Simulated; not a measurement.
# Lattice dynamics of NiO2 (P-3m1), part 2 of 2

Wanted: vibrations and spectra of NiO2 (P-3m1); the cell is already relaxed.

DFT PBEsol, scalar-relativistic, plane waves, PAW.

So far: Set-up; The dispersion.

**2. The dispersion (continued)**

Tetrahedra on a 27×27×14 mesh, mean over bins of 10 cm-1. Interpolated from a 3×3×2 q mesh, rough between the solved points. Phonon density of states against wavenumber; read off at these points:

```tsv
wavenumber (cm⁻¹)	phonon density of states (1/cm⁻¹/cell)
5	1.4e-4
25	0.00242
45	0.00338
55	0.00373
75	0.00436
95	0.00498
115	0.00554
125	0.00584
145	0.00645
165	0.00722
185	0.00822
205	0.00993
215	0.0115
235	0.0204
255	0.00502
275	0.00577
295	0.00717
305	0.00894
325	0.00746
345	0.00656
365	0.00624
375	0.00626
395	0.00623
415	0.0142
435	0.00495
455	0.00655
465	0.00872
485	0.0188
505	0.0360
525	0.0197
535	0.0281
545	0.0111
555	0.0269
575	0.0689
595	0.0938
615	0.0201
625	0.0315
645	0.00537
665	0
```

The partial phonon density of states has structure finer than the step of the table below, so its rows give means over 20 cm⁻¹, whole bins alone (the curve runs from -10 to 689 cm⁻¹). Peaks (cm⁻¹: height): Ni 108.7: 0.00485, 231.8: 0.0132, 275.7: 0.00652, 310.9: 0.00931, 416.4: 0.0087, 565.9: 0.0149, 631.8: 0.0106; O 508.7: 0.0371, 574.7: 0.0515, 592.2: 0.0715.

Phonopy on the run's constants, 21x21x11 mesh, Gaussian sigma 5.0 cm-1. Interpolated from a 3×3×2 q mesh, rough between the solved points. The partial phonon density of states by wavenumber; means over each step; values in 1/cm⁻¹/cell:

```tsv
wavenumber (cm⁻¹)	Ni	O
0	1.8e-4	9.9e-5
20	0.00117	6.5e-4
40	0.00185	0.00105
60	0.00261	0.00150
80	0.00283	0.00165
100	0.00339	0.00199
120	0.00317	0.00187
140	0.00437	0.00255
160	0.00417	0.00241
180	0.00515	0.00287
200	0.00638	0.00340
220	0.00884	0.00419
240	0.00918	0.00433
260	0.00238	0.00120
280	0.00513	0.00252
300	0.00511	0.00211
320	0.00574	0.00240
340	0.00493	0.00209
360	0.00418	0.00187
380	0.00432	0.00212
400	0.00476	0.00263
420	0.00716	0.00442
440	0.00264	0.00280
460	0.00183	0.00618
480	0.00161	0.0158
500	0.00183	0.0268
520	0.00168	0.0265
540	0.00216	0.0173
560	0.0114	0.0336
580	0.00944	0.0493
600	0.00606	0.0419
620	0.00795	0.0173
640	0.00602	0.0117
660	4.3e-4	8.0e-4
```

Harmonic thermodynamic functions per atom, from the density of states. Interpolated from a 3×3×2 q mesh, rough between the solved points. Thermodynamic functions, by row:

```tsv
T (K)	F_vib (meV/atom)	S (J/mol-atom/K)	C_V (J/mol-atom/K)
0	85.08	0	0
50	84.93	0.759	1.3
100	84.14	2.412	3.932
200	79.23	7.358	11.28
300	68.64	13.05	16.67
400	52.34	18.3	19.65
500	30.95	22.88	21.34
600	5.12	26.87	22.35
700	-24.57	30.36	22.99
800	-57.68	33.46	23.43
900	-93.82	36.24	23.73
1000	-132.7	38.75	23.96
```

Harmonic mean-square displacement, third of the trace. Interpolated from a 3×3×2 q mesh, rough between the solved points. Mean square displacements, by row:

```tsv
T (K)	Ni1 U_eq (Å²)	O2 U_eq (Å²)	O3 U_eq (Å²)
0	0.00131	0.0027	0.0027
100	0.00395	0.00537	0.00537
300	0.01054	0.01226	0.01226
600	0.02077	0.02339	0.02339
```

Symmetry leaves 6 wavevectors to solve. The lowest mode among them, the acoustic zeros apart, lies at q = (0, 0, -0.5) and is real, 10.2 cm⁻¹.

**3. Isotope substitution, element Ni, natural mass 58.6934 amu**

An isotope changes the mass and not the force constants, so no new electronic calculation is needed; the shifts show which modes move this element.

The same force constants with the mass of Ni changed from 58.693 to 63.928 u (phonopy, no LO-TO term). Both lists are sorted by frequency; levels can cross, so a row need not hold one and the same mode. Modes under 3 cm⁻¹ are left out. Isotope shifts, by row:

```tsv
q	rank	natural mass (cm⁻¹)	changed mass (cm⁻¹)
0 0 0	4	496.7	496.7
0 0 0	5	496.7	496.7
0 0 0	6	571.2	568.2
0 0 0	7	576.6	568.2
0 0 0	8	576.6	571.2
0 0 0	9	653.5	643.9
0 0 -0.5	1	10.23	9.95
0 0 -0.5	2	10.23	9.95
0 0 -0.5	3	17.28	16.8
0 0 -0.5	4	496.4	496.4
0 0 -0.5	5	496.4	496.4
0 0 -0.5	6	569.9	569.5
0 0 -0.5	7	577.9	569.5
0 0 -0.5	8	577.9	569.9
0 0 -0.5	9	659.2	649.7
0 0.3333 0	1	163.6	159.2
0 0.3333 0	2	233.8	227.1
0 0.3333 0	3	348.6	339.3
0 0.3333 0	4	504.5	503.4
0 0.3333 0	5	522.5	517.8
0 0.3333 0	6	561	554.8
0 0.3333 0	7	564.2	560.2
0 0.3333 0	8	595.5	595.1
0 0.3333 0	9	635	626.4
0 0.3333 -0.5	1	163.5	159.1
0 0.3333 -0.5	2	233.7	227
0 0.3333 -0.5	3	348	338.7
0 0.3333 -0.5	4	504.7	503.6
0 0.3333 -0.5	5	523.2	518.2
0 0.3333 -0.5	6	560.1	553.8
0 0.3333 -0.5	7	564.1	560.2
0 0.3333 -0.5	8	595.4	595
0 0.3333 -0.5	9	632.7	624.1
```

A mode of this element alone would shift by -4.18 %. The highest zone-centre frequency without the field goes from 653.5 to 643.9 cm⁻¹ (-1.5 %). The product of the frequency ratios over all optical modes at Γ is 0.957; the product rule, (m/m′)^(3k/2) (M′/M)^(3/2) with k = 1 such atoms and M the mass of the cell, gives 0.957.

**4. Another isotope, element O, natural mass 15.999 amu**

The same for O, from 16.00 to 18.00 u.

The same force constants with the mass of O changed from 15.999 to 17.999 u (phonopy, no LO-TO term). Both lists are sorted by frequency; levels can cross, so a row need not hold one and the same mode. Modes under 3 cm⁻¹ are left out. Isotope shifts, by row:

```tsv
q	rank	natural mass (cm⁻¹)	changed mass (cm⁻¹)
0 0 0	4	496.7	468.3
0 0 0	5	496.7	468.3
0 0 0	6	571.2	538.6
0 0 0	7	576.6	555.5
0 0 0	8	576.6	555.5
0 0 0	9	653.5	629.5
0 0 -0.5	1	10.23	10.01
0 0 -0.5	2	10.23	10.01
0 0 -0.5	3	17.28	16.91
0 0 -0.5	4	496.4	468.1
0 0 -0.5	5	496.4	468.1
0 0 -0.5	6	569.9	537.3
0 0 -0.5	7	577.9	556.7
0 0 -0.5	8	577.9	556.7
0 0 -0.5	9	659.2	635
0 0.3333 0	1	163.6	160
0 0.3333 0	2	233.8	229.1
0 0.3333 0	3	348.6	340.3
0 0.3333 0	4	504.5	476.9
0 0.3333 0	5	522.5	498
0 0.3333 0	6	561	538.5
0 0.3333 0	7	564.2	538.8
0 0.3333 0	8	595.5	562.4
0 0.3333 0	9	635	611.5
0 0.3333 -0.5	1	163.5	159.9
0 0.3333 -0.5	2	233.7	229
0 0.3333 -0.5	3	348	339.5
0 0.3333 -0.5	4	504.7	477.1
0 0.3333 -0.5	5	523.2	499
0 0.3333 -0.5	6	560.1	537.7
0 0.3333 -0.5	7	564.1	538.5
0 0.3333 -0.5	8	595.4	562.3
0 0.3333 -0.5	9	632.7	609.3
```

A mode of this element alone would shift by -5.72 %. The highest zone-centre frequency without the field goes from 653.5 to 629.5 cm⁻¹ (-3.7 %). The product of the frequency ratios over all optical modes at Γ is 0.749; the product rule, (m/m′)^(3k/2) (M′/M)^(3/2) with k = 2 such atoms and M the mass of the cell, gives 0.749.

**5. Summary of results**

| Item | Value |
| --- | --- |
| space group (within 0.01 Å) | P-3m1 |
| volume per atom | 11.0 Å³ |
| gap on the k-mesh | 1.05 eV |
| highest optical mode at the zone centre (no LO-TO term) | 653 cm⁻¹ |
| top of the zone-centre spectrum with the field | 657 cm⁻¹ |
| lowest optical zone-centre mode | 497 cm⁻¹ |
| mean high-frequency dielectric constant | 10.2 |
| mean static dielectric constant | 12.2 |
| largest Born charge (third of the trace) | 2.63 e |
| lowest mode on the q mesh (acoustic modes at Γ apart) | 10.2 cm⁻¹ |
| highest frequency on the path or at a solved wavevector | 659 cm⁻¹ |
| zero-point energy per atom | 85.1 meV |
| heat capacity at 300 K | 16.7 J/(mol atoms K) |
| vibrational entropy at 300 K | 13.1 J/(mol atoms K) |
| Debye temperature (second moment) | 903 K |
| imaginary modes on the 3×3×2 q mesh | none |

**Reading.** The structure is a minimum as far as tested: no mode is imaginary at the 6 irreducible wavevectors of the 3×3×2 mesh, and the softest away from the acoustic zeros lies at 10 cm⁻¹. Without the field, the optical modes at Γ span 497 to 653 cm⁻¹. With the macroscopic field of the longitudinal modes the top of the zone-centre spectrum lies at 657 cm⁻¹, against 653 cm⁻¹ without it. Lattice motion raises the mean dielectric constant from 10.20 to 12.19. The strongest infrared line is at 577 cm⁻¹. Averaged over orientations, the strongest Raman line at 532 nm and 300 K is at 497 cm⁻¹. The tensors are the static, non-resonant ones, while 532 nm light (2.33 eV) lies above the computed gap. The q mesh stands for a supercell only 8.4 Å across, so branches between the solved wavevectors are rough. The program warns that the interpolation holds no quadrupole term, so branches close to Γ can be off in this crystal. These are harmonic frequencies at zero temperature: anharmonic shifts, linewidths and thermal expansion are left out.

Run time: 26 min on 4 threads of Arm Neoverse N1, shared host (DFPT phonons and Raman tensors, PBEsol, NiO2, 3 atoms, k-mesh 12×12×6, cutoff 420 eV, q-mesh 3×3×2).

[Logs are printed without paths, hosts, clocks, repeated set-up lines and the standing remarks that a program may print on its own settings, such as how far it seeks lower states.]

[Hosts, paths, dates, database ids (printed as entryN), source tags and the programs' standing remarks are cut or masked in the printed files.]
